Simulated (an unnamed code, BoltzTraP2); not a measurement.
**Band extrema and thermoelectric coefficients of CuI**

Wanted: the gap, valleys, effective masses and constant-relaxation-time transport of CuI.

Calculated with the unnamed code; DFT LDA, scalar-relativistic, plane waves, PAW.

### Step 1. Set-up

It takes space group P6_3mc (No. 186, hexagonal). The conventional cell has a = 4.310 Å, b = 4.310 Å, c = 7.090 Å, α = 90.00°, β = 90.00°, γ = 120.00°. Nearest to Cu lie 4 I at 2.62 to 2.73 Å. I has 4 Cu at 2.62 to 2.73 Å nearest. Farther neighbours and most contacts between anions are not listed.

### Step 2. A first look on a coarse mesh

A coarse mesh with broad smearing shows cheaply whether there is a gap and how far the cell is from rest. The later settings follow from it.

File input.yaml:

```yaml
crystal:
  lattice:
    - [4.31, 0.0, 0.0]
    - [-2.155, 3.732569, 0.0]
    - [0.0, 0.0, 7.09]
  atoms:
    - { symbol: Cu, position: [0.333333, 0.666667, 0.0] }
    - { symbol: Cu, position: [0.666667, 0.333333, 0.5] }
    - { symbol: I, position: [0.333333, 0.666667, 0.385] }
    - { symbol: I, position: [0.666667, 0.333333, 0.885] }
kpoints:
  mp_grid: { grid: [6, 6, 4] }
hamiltonian:
  xc: lda
scf:
  occupations: { method: gaussian, width: 0.1 }
output:
  forces: true
  stress: true
  eigenvalues: true
```

The run is started by

```bash
> dft run input.yaml --threads 2 --pin off --max-ram 5120MiB --backend cpu --events-out ev --progress --plain --runs-dir out
```

Numbers of over 12 decimals in the logs are rounded to 6 here.

What it wrote:

```text
Warning: the atoms were moved onto the symmetric positions of the space group found under crystal.symmetry.tolerance 1.0e-5 (fractional; no operation is sought that the atoms, as they stand in a round, miss by more than twice it, and no atom is moved by as much as it), and the run uses the moved positions. Before a round's move an operation carried an atom to 4.31e-6 Å from where it should land, the largest such dist [...]
Engine: dft, x86_64-unknown-linux-gnu
Pseudopotentials: kind: paw
Pseudopotential: Cu, paw, valence charge 19, recommended cutoff 420 eV (normal), Cu.paw
Pseudopotential: I, paw, valence charge 17, recommended cutoff 420 eV (normal), I.paw
Functional definition: SPW92
  exchange = slater_x
  correlation = pw_c
Crystal: 4 atoms, lattice volume = 114.059 Å³
Basis set: ecut = 420 eV, 2237 PW (Γ)
Bands: 44, of which v1, the nominal top of the filled ones, is band 36 counted from 1 (35 counted from 0)
Symmetry: 12 space group operations
Space group: P63mc (ITA 186), of the structure as read, at distance tolerance 4.8e-5 Å
k-points: 21 of 144 (time reversal used)
Non-local potential: Cu, projectors of the file, l = 0: 3, l = 1: 2, l = 2: 3, l = 3: 1
Non-local potential: I, projectors of the file, l = 0: 2, l = 1: 2, l = 2: 2, l = 3: 2
PAW form: soft (Blöchl's): semilocal exchange-correlation on the pseudo side does not see the compensation charge
PAW frozen core: Cu, regenerated for the run's functional, and the local potential with it (the file was generated under x = pbe(κ = 0.804, μ = 0.219515), c = pbe(β = 0.066725))
PAW frozen core: I, regenerated for the run's functional, and the local potential with it (the file was generated under x = pbe(κ = 0.804, μ = 0.219515), c = pbe(β = 0.066725))
PAW one-centre angular grid: Cu, 590 points (default); XC on 64 Gauss nodes
PAW one-centre angular grid: I, 590 points (default); XC on 64 Gauss nodes
Initial density: superposition of atomic densities (neutral atoms: chi_scale 0, normalization atom), corrected by the library's trained network
Initial wavefunctions: pseudopotential atomic-orbital guess
Functional: x = slater, c = lda
SCF iter   1: F=—  HF=-27823.350412 eV  |F-HF|=—  |Δ(HF+E_count)|=         —  Δρ=1.02e-2  dr2=5.25e-2  ethr=1.77e-3  ⟨swp⟩=8.3  Hψ=4100  notcnv=0  defer=1
preconditioner: auto → Resta (q_TF=auto, 2.527 Å⁻¹)  ε∞=6.7  [insulator: Δε(μ)=0.831 eV  Ē_g=8.745 eV  σ=0.100 eV  W_gap=1.00  n_scr=34 (ndim 8)  ℏωp=20.9 eV  f_vac=0.183  D(μ)=0.00/eV (n_scr^D=0)  ε∞_Penn≈6.7]
SCF iter   2: F=—  HF=-27823.346771 eV  |F-HF|=—  |Δ(HF+E_count)|=   3.64e-3  Δρ=6.11e-3  dr2=3.04e-2  ethr=7.30e-5  ⟨swp⟩=2.0  Hψ=1962  notcnv=0  defer=54
SCF iter   3: F=—  HF=-27823.337199 eV  |F-HF|=—  |Δ(HF+E_count)|=   9.57e-3  Δρ=2.57e-3  dr2=3.67e-3  ethr=4.22e-5  ⟨swp⟩=2.1  Hψ=1279  notcnv=0  defer=33
automatic band count: iteration 3 solves 43 bands in place of 44: the levels show a gap, and the empty bands left out lie too high to hold charge; the band table lists the bands solved (type scf.n_extra_bands for more)
SCF iter   4: F=—  HF=-27823.336563 eV  |F-HF|=—  |Δ(HF+E_count)|=   6.36e-4  Δρ=3.32e-4  dr2=1.12e-4  ethr=5.10e-6  ⟨swp⟩=2.0  Hψ=1198  notcnv=0  defer=33
SCF iter   5: F=—  HF=-27823.336585 eV  |F-HF|=—  |Δ(HF+E_count)|=   2.21e-5  Δρ=1.20e-4  dr2=2.39e-5  ethr=1.55e-7  ⟨swp⟩=2.4  Hψ=1295  notcnv=0  defer=33
SCF iter   6: F=—  HF=-27823.336601 eV  |F-HF|=—  |Δ(HF+E_count)|=   1.63e-5  Δρ=5.12e-5  dr2=2.87e-6  ethr=3.32e-8  ⟨swp⟩=2.3  Hψ=1028  notcnv=0  defer=33
SCF iter   7: F=—  HF=-27823.336602 eV  |F-HF|=—  |Δ(HF+E_count)|=   9.62e-7  Δρ=2.31e-5  dr2=5.34e-7  ethr=3.98e-9  ⟨swp⟩=3.0  Hψ=1611  notcnv=0  defer=33
SCF iter   8: F=-27823.336602 eV  HF=-27823.336602 eV  |F-HF|=2.41e-8  |Δ(HF+E_count)|=   2.58e-8  Δρ=3.87e-6  dr2=2.43e-8  ethr=1.39e-10  ⟨swp⟩=9.6  Hψ=4056  notcnv=0
SCF 1 converged in 8 iterations: F = -27823.336602 eV  dr2 = 2.43e-8
  greatest PAW one-centre occupation: 1.000 electrons in one spin orbital (limit 2), on the Cu atom at site 1 (counted from 0), in its partial waves of l = 0
SCF converged after 8 iterations
Free energy (F): -27823.336602 eV
Harris-Foulkes:  -27823.336602 eV  (|F-HF|=2.41e-8)
Internal energy: -27823.336602 eV  (E = F + TS)
E sigma→0 (E₀):  -27823.336602 eV
Fermi energy:    7.923051 eV
--- Per-component energies (eV) ---
  E_band       = -1771.660145
  E_kinetic    = 980.921373
  E_local      = -15403.018717  (includes V_loc(G=0)·N_el)
  E_nonlocal   = 645.302523
  E_hartree    = 7138.704249
  E_xc         = -427.501449
  E_vxc        = -481.601357  (∫ρ·V_xc dr)
  E_paw        = -12532.082139  (= ΣΔE_a)
  E_vpaw       = -1790.690185  (= ΣTr[D̂ρ^β])
  E_aug_tail   = 0.000518  (compensation charges beyond the density's cutoff)
  E_ewald      = -8228.124710
  E_core_change = 2.461750  (= ΣΔE_core)
  E_smearing   = -0.000000  (= −TS)
  E_closure    = -0.000000  (closes the sum)
  Σ components = -27823.336602   (vs F -27823.336602, Δ=0.00e0)
--- Forces (eV/Å), atoms counted from 1 ---
  atom   1  Cu    -0.00000000     0.00000000     0.11009679
  atom   2  Cu    -0.00000000    -0.00000000     0.11009679
  atom   3  I      0.00000000     0.00000000    -0.11009086
  atom   4  I      0.00000000    -0.00000000    -0.11009086
  max |Σ_I F_I| component: 1.19e-5 eV/Å
--- Stress (GPa, compression-positive) ---
       -4.803216       0.000000       0.000000
        0.000000      -4.803216      -0.000000
        0.000000      -0.000000      -5.282150
  P = ⅓ Tr σ = -4.9629 GPa (-49.629 kbar)
--- Band table (eV; the first three rows and the last of 21) ---
  k-point 0: bands = [... 32 lower, 6.8504, 7.2969, 7.4592, 7.4592, 8.3795, 9.2394, 12.3097, 12.3097, ... 3 higher]
  k-point 1: bands = [... 32 lower, 6.9292, 6.9292, 7.3593, 7.3593, 9.1387, 9.3447, 12.1433, 12.3941, ... 3 higher]
  k-point 2: bands = [... 32 lower, 7.1338, 7.1338, 7.1338, 7.1338, 9.5459, 9.5459, 12.6382, 12.6382, ... 3 higher]
  k-point 20: bands = [... 32 lower, 5.9132, 5.9132, 6.4072, 6.4072, 10.6124, 10.6124, 12.5144, 12.5144, ... 3 higher]
```

Elapsed: 4 s, on 2 threads of Intel Xeon Platinum 8488C (Sapphire Rapids), shared host; peak memory 0.44 GiB; 7.8 s of CPU time.

Reading the cycles: dr2 is the Hartree energy of the density residual (eV), the measure of convergence; HF is the Harris–Foulkes estimate of the energy, which meets the free energy F at convergence.

Numbers from this step:

```
free energy                         : -27823.3366 eV
pressure                            : -4.963 GPa
energy per atom                     : -6955.8342 eV
volume per atom                     : 28.51 Å³
VBM k                               : 0, 0, 0
CBM k                               : 0, 0, 0
gap on the ground-state mesh        : 0.9203 eV
direct gap on the ground-state mesh : 0.9203 eV
```

Force by atom:

| atom | x (eV/Å) | y (eV/Å) | z (eV/Å) | size |
| --- | --- | --- | --- | --- |
| Cu1 | 0.000 | 0.000 | 0.110 | 0.110 |
| Cu2 | 0.000 | 0.000 | 0.110 | 0.110 |
| I3 | 0.000 | 0.000 | -0.110 | 0.110 |
| I4 | 0.000 | 0.000 | -0.110 | 0.110 |

The cell starts stretched (-5.0 GPa), and the mesh shows a gap of 0.92 eV.

### Step 3. Relaxation

Band edges move by tens of meV for each per cent of volume, so cell and ions are relaxed before anything is read from the bands.

input.yaml, the sections that differ from step 2:

```yaml
kpoints:
  mp_grid: { grid: [9, 9, 4] }
scf:
  occupations: { method: gaussian, width: 0.02 }
output:
  forces: true
  stress: true
  eigenvalues: true
  write_density: true
  write_potential: true
  elf: true
  volumetric_format: npy
relax:
  adjacent_minimum: "off"
  f_tol: 0.005
  max_steps: 80
  cell: { stress_tol: 0.05 }
# crystal, hamiltonian: as in step 2
```

What it wrote:

```text
[...]
Crystal: 4 atoms, lattice volume = 114.059 Å³
Basis set: ecut = 420 eV, 2237 PW (Γ)
Bands: 44, of which v1, the nominal top of the filled ones, is band 36 counted from 1 (35 counted from 0)
Symmetry: 12 space group operations
[...]
k-points: 36 of 324 (time reversal used)
[...]
SCF iter   1: F=—  HF=-27823.353597 eV  |F-HF|=—  |Δ(HF+E_count)|=         —  Δρ=1.04e-2  dr2=5.43e-2  ethr=1.77e-3  ⟨swp⟩=7.8  Hψ=7065  notcnv=0
[...]
SCF iter   8: F=-27823.339546 eV  HF=-27823.339546 eV  |F-HF|=3.03e-8  |Δ(HF+E_count)|=   3.04e-8  Δρ=4.28e-6  dr2=2.86e-8  ethr=1.39e-10  ⟨swp⟩=14.4  Hψ=11376  notcnv=0
SCF 1 converged in 8 iterations: F = -27823.339546 eV  dr2 = 2.86e-8
[...]
relax step   1: F+E_penalty+E_count = -27823.33954619 eV  Δ(F+E_penalty+E_count) = +0.000e0 eV  max|allowed force component| = 1.081e-1 eV/Å  Δτ_max = 0.0000 Å  P = -4.973 GPa  Ω = 114.059 Å³  (8 SCF iters, dr2 threshold 1.00e-7 eV, accepted)
Crystal: 4 atoms, lattice volume = 99.884 Å³
Basis set: ecut = 420 eV, 1943 PW (Γ)
[...]
iter 1 solved again at ethr=7.67e-5 eV; its pass at ethr=3.10e-3 eV (dr2=5.52e-2 eV) is discarded
[...]
SCF iter   7: F=-27823.591835 eV  HF=-27823.591835 eV  |F-HF|=7.23e-8  |Δ(HF+E_count)|=   1.48e-6  Δρ=1.24e-5  dr2=2.33e-7  ethr=5.56e-10  ⟨swp⟩=12.4  Hψ=12573  notcnv=0
SCF 2 converged in 7 iterations: F = -27823.591835 eV  dr2 = 2.33e-7
[...]
relax step   2: F+E_penalty+E_count = -27823.59183540 eV  Δ(F+E_penalty+E_count) = -2.523e-1 eV  max|allowed force component| = 7.981e-2 eV/Å  Δτ_max = 0.0259 Å  P = +0.491 GPa  Ω = 99.884 Å³  energy of the carried Pulay correction = +4.398e-3 eV  (7 SCF iters, dr2 threshold 4.00e-7 eV, accepted)
Crystal: 4 atoms, lattice volume = 100.795 Å³
Basis set: ecut = 420 eV, 1967 PW (Γ)
[...]
SCF iter   6: F=-27823.595224 eV  HF=-27823.595224 eV  |F-HF|=6.24e-9  |Δ(HF+E_count)|=   5.66e-8  Δρ=1.00e-5  dr2=7.43e-8  ethr=5.56e-10  ⟨swp⟩=10.8  Hψ=11009  notcnv=0
SCF 3 converged in 6 iterations: F = -27823.595224 eV  dr2 = 7.43e-8
relax step   3: F+E_penalty+E_count = -27823.59522443 eV  Δ(F+E_penalty+E_count) = -3.389e-3 eV  max|allowed force component| = 4.578e-2 eV/Å  Δτ_max = 0.0109 Å  P = -0.054 GPa  Ω = 100.795 Å³  energy of the carried Pulay correction = +4.098e-3 eV  (6 SCF iters, dr2 threshold 4.00e-7 eV, accepted)
[...]
relax step   4: F+E_penalty+E_count = -27823.59595527 eV  Δ(F+E_penalty+E_count) = -7.308e-4 eV  max|allowed force component| = 5.765e-4 eV/Å  Δτ_max = 0.0092 Å  P = +0.010 GPa  Ω = 100.648 Å³  energy of the carried Pulay correction = +4.146e-3 eV  (6 SCF iters, dr2 threshold 1.31e-7 eV, accepted)
[...]
SCF iter   8: F=-27823.591799 eV  HF=-27823.591799 eV  |F-HF|=7.28e-12  |Δ(HF+E_count)|=  2.18e-11  Δρ=5.00e-8  dr2=3.63e-12  ethr=1.00e-12  ⟨swp⟩=5.7  Hψ=6410  notcnv=0
SCF 5 converged in 8 iterations: F = -27823.591799 eV  dr2 = 3.63e-12
relax step   5: F+E_penalty+E_count = -27823.59179932 eV  Δ(F+E_penalty+E_count) = +4.156e-3 eV  max|allowed force component| = 5.849e-4 eV/Å  Δτ_max = 0.0000 Å  P = +0.004 GPa  Ω = 100.648 Å³  stress off target by 1.56e-2 GPa  SCF on the basis re-selected at this cell (its energy is not comparable with the rows above)  (8 SCF iters)
basis re-selected at this cell: Δ(F+E_penalty+E_count) = +4.156e-3 eV, ΔP = -0.007 GPa vs the last step (what re-selecting the basis moved, of the pressure what is left beyond the Pulay correction that the steps carried, after the strain that the cell walked since its last selection, with what the two solves' SCF thresholds leave and, on support functions, any second-order correction that the steps lacked; it is no m [...]
SCF converged after 8 iterations
Free energy (F): -27823.591799 eV
[...]
Internal energy: -27823.591799 eV  (E = F + TS)
E sigma→0 (E₀):  -27823.591799 eV
Fermi energy:    9.976318 eV
[...]
--- Forces (eV/Å), atoms counted from 1 ---
  atom   1  Cu     0.00000000     0.00000000    -0.00058414
  atom   2  Cu    -0.00000000    -0.00000000    -0.00058414
  atom   3  I     -0.00000000     0.00000000     0.00058574
  atom   4  I      0.00000000    -0.00000000     0.00058574
  max |Σ_I F_I| component: 3.20e-6 eV/Å
--- Stress (GPa, compression-positive) ---
        0.013176      -0.000000      -0.000000
        0.000000       0.013176       0.000000
       -0.000000       0.000000      -0.015613
  P = ⅓ Tr σ = 0.0036 GPa (0.036 kbar)
--- Band table (eV; the first three rows and the last of 36) ---
  k-point 0: bands = [... 32 lower, 8.4557, 9.2380, 9.3424, 9.3424, 10.6100, 11.3670, 14.0990, 14.0990, ... 4 higher]
  k-point 1: bands = [... 32 lower, 8.5673, 8.5673, 9.1928, 9.1928, 11.4528, 11.4748, 14.0071, 14.2038, ... 4 higher]
  k-point 2: bands = [... 32 lower, 8.8616, 8.8616, 8.8616, 8.8616, 11.7322, 11.7322, 14.5488, 14.5488, ... 4 higher]
  k-point 35: bands = [... 32 lower, 7.3531, 7.3531, 7.9780, 7.9780, 12.5683, 12.5683, 14.2277, 14.2277, ... 4 higher]
--- Relaxed structure (4 steps of the walk, 4 accepted, 1 SCFs on fresh bases) ---
  F+E_penalty+E_count = -27823.59179932 eV   max|allowed force component| = 5.849e-4 eV/Å   (the final SCF, on the basis selected at the relaxed cell)
  cell:  # Å, volume = 100.6484 Å³
    - [4.129854, 0.0, 0]
    - [-2.064927, 3.576559, -5.574690623329326e-18]
    - [0, -1.0589102016179375e-17, 6.814073]
  atoms:
    - { symbol: Cu, position: [0.333333, 0.666667, 0.00648898] }
    - { symbol: Cu, position: [0.666667, 0.333333, 0.506489] }
    - { symbol: I, position: [0.333333, 0.666667, 0.378511] }
    - { symbol: I, position: [0.666667, 0.333333, 0.878511] }
```

The job ended after 37 s (2 threads; peak memory 0.52 GiB; 72 s of CPU time).

Step by step:

| step | energy less that of the first step (eV) | largest force component (eV/Å) | pressure (GPa) | volume (Å³) |
| --- | --- | --- | --- | --- |
| 1 | 0.0000 | 0.1081 | -4.97 | 114.06 |
| 2 | -0.2523 | 0.0798 | 0.49 | 99.88 |
| 3 | -0.2557 | 0.0458 | -0.05 | 100.79 |
| 4 | -0.2564 | 0.0006 | 0.01 | 100.65 |
| 5* | -0.2523 | 0.0006 | 0.00 | 100.65 |

Relaxation steps marked * repeat the geometry before them on a plane-wave basis chosen anew for their cell, so energy and pressure can jump there.

The run keeps the 12 symmetry operations that it works with, so distortions that break them were not tested.

| conventional cell, symmetrised | before | after | change |
| --- | --- | --- | --- |
| a (Å) | 4.310 | 4.130 | -4.2 % |
| b (Å) | 4.310 | 4.130 | -4.2 % |
| c (Å) | 7.090 | 6.814 | -3.9 % |
| volume (Å³/atom) | 28.51 | 25.16 | -11.8 % |

The atoms that moved most (Å, as changes of fractional coordinates times the final cell):

| atom | dx | dy | dz | length |
| --- | --- | --- | --- | --- |
| I3 | 0.000 | 0.000 | -0.044 | 0.044 |
| Cu1 | 0.000 | 0.000 | 0.044 | 0.044 |
| Cu2 | 0.000 | 0.000 | 0.044 | 0.044 |
| I4 | 0.000 | 0.000 | -0.044 | 0.044 |

Final coordinates:

```cif
data_structure
_symmetry_space_group_name_H-M 'P 1'
_symmetry_Int_Tables_number 1
_cell_length_a 4.1299
_cell_length_b 4.1299
_cell_length_c 6.8141
_cell_angle_alpha 90.000
_cell_angle_beta 90.000
_cell_angle_gamma 120.000
_cell_volume 100.65
loop_
_atom_site_label
_atom_site_type_symbol
_atom_site_fract_x
_atom_site_fract_y
_atom_site_fract_z
_atom_site_occupancy
Cu1 Cu 0.33333 0.66667 0.00649 1
Cu2 Cu 0.66667 0.33333 0.50649 1
I3 I 0.33333 0.66667 0.37851 1
I4 I 0.66667 0.33333 0.87851 1
```

Numbers from this step:

| Item | Value |
| --- | --- |
| free energy | -27823.5918 eV |
| pressure | 0.003580 GPa |
| energy per atom | -6955.8979 eV |
| volume per atom | 25.16 Å³ |
| gap on the ground-state mesh | 1.268 eV |
| direct gap on the ground-state mesh | 1.268 eV |

Electrostatic potential energy in the ac plane at fractional y = 0.333, with atoms of Cu and I within 0.2 Å of it. With pseudopotentials it is smooth inside the atoms' cores, unlike the true potential.

Ten even steps from '_' (-38 eV) to '@' (13 eV), each cell a mean:
```
@@@@@@@@@@%%##++++****++**%%
@@@@@@@@@@%%++++%%@@@@**++##
@@@@@@@@@@%%++++@@@@@@##++##
@@@@@@@@@@%%++++%%@@@@**++##
@@@@@@@@@@@@##++++**++++**%%
@@@@@@@@@@@@%%##++++++**%%@@
@@@@@@@@@@@@@@%%%%##%%%%@@@@
@@@@@@@@@@@@@@@@%%%%%%%%@@@@
@@@@@@@@@@@@@@%%++==++##@@@@
@@@@@@@@@@@@%%++..____--##@@
@@@@@@@@@@@@##::______..**%%
@@@@@@@@@@@@##::______..**%%
@@%%%%%%@@@@%%++______--##%%
@@%%%%%%%%@@%%##++==++##%%@@
@@%%%%%%%%@@@@@@%%%%%%@@@@@@
@@%%%%%%@@@@@@@@@@@@@@@@@@@@
@@@@@@@@@@@@@@@@@@@@@@@@@@@@
@@@@@@@@@@@@@@@@@@@@@@@@@@@@
@@@@@@@@@@@@@@@@@@@@@@@@@@@@
@@@@@@@@@@@@@@@@@@@@@@@@@@@@
@@@@@@@@@@@@@@@@@@@@@@@@@@@@
@@@@@@@@@@@@@@%%%%##%%%%@@@@
@@@@@@@@@@@@%%##++++++**%%@@
```
Columns run along a (4.1 Å; values clipped at the 3rd and 97th percentile), rows up along c (6.8 Å). Atoms in or near the plane, at fractional coordinates: Cu at (0.67, 0.51), I at (0.67, 0.88).

ELF in the ac plane at fractional y = 0.333, with atoms of Cu and I within 0.2 Å of it. It is the smooth field of the valence electrons, not physical close to the nuclei.

Ten even steps from '_' (0.02) to '@' (0.82), each cell a mean:
```
==::....--**####++==++**####
++::..::==####**--::::++####
**--..::++####++::++::==####
**::....++####**--::::++####
++..__..==######**++**######
--..____::++##############**
..______..::++**********++==
__________..::::::::::::::::
..______..........::........
..::::::::....::--++==::....
--==++==--::..::**@@##--....
==**##**++::..::**@@##--..::
**######**==..::--++==::..::
##########++::..::::::..::==
##########**--....::....::==
**########++::..........::==
++**####++==....________..--
--==++==--::______________..
..::::::....________________
..........____..........____
............::==++++++==::..
::......::--++##########**==
::......::==##############**
```
Columns run along a (4.1 Å), rows up along c (6.8 Å). Atoms in or near the plane, at fractional coordinates: Cu at (0.67, 0.51), I at (0.67, 0.88).

Valence density in the ac plane at fractional y = 0.333, with atoms of Cu and I within 0.2 Å of it. It is the smooth field of the valence electrons, not physical close to the nuclei.

Ten steps, logarithmic in the rise over the least value, from '_' (0 e/Å³) to '@' (48 e/Å³), each cell a mean:
```
____________..::==++==--....
__________..::--**##**==::..
__________..::==######++::..
____________..--**##**==::..
____________..::--====::..__
____________....::::::....__
________________........____
________________........____
______________..::--::..____
____________..::++##**--..__
____________..==%%@@%%++::__
____________..==%%@@%%++::__
____________..::++##**==..__
__......______..::----..____
____....__________..________
____________________________
____________________________
____________________________
____________________________
____________________________
____________________________
________________......______
____________......::::....__
```
Columns run along a (4.1 Å), rows up along c (6.8 Å). Atoms in or near the plane, at fractional coordinates: Cu at (0.67, 0.51), I at (0.67, 0.88).

[end of part 1 of 3]

[Launcher and loader lines and one remark on files are left out of these logs.]

[Logs are printed without paths, hosts, clocks, repeated set-up lines and the standing remarks that a program may print on its own settings, such as how far it seeks lower states.]

[Hosts, paths, dates, database ids (printed as entryN), source tags and the programs' standing remarks are cut or masked in the printed files.]
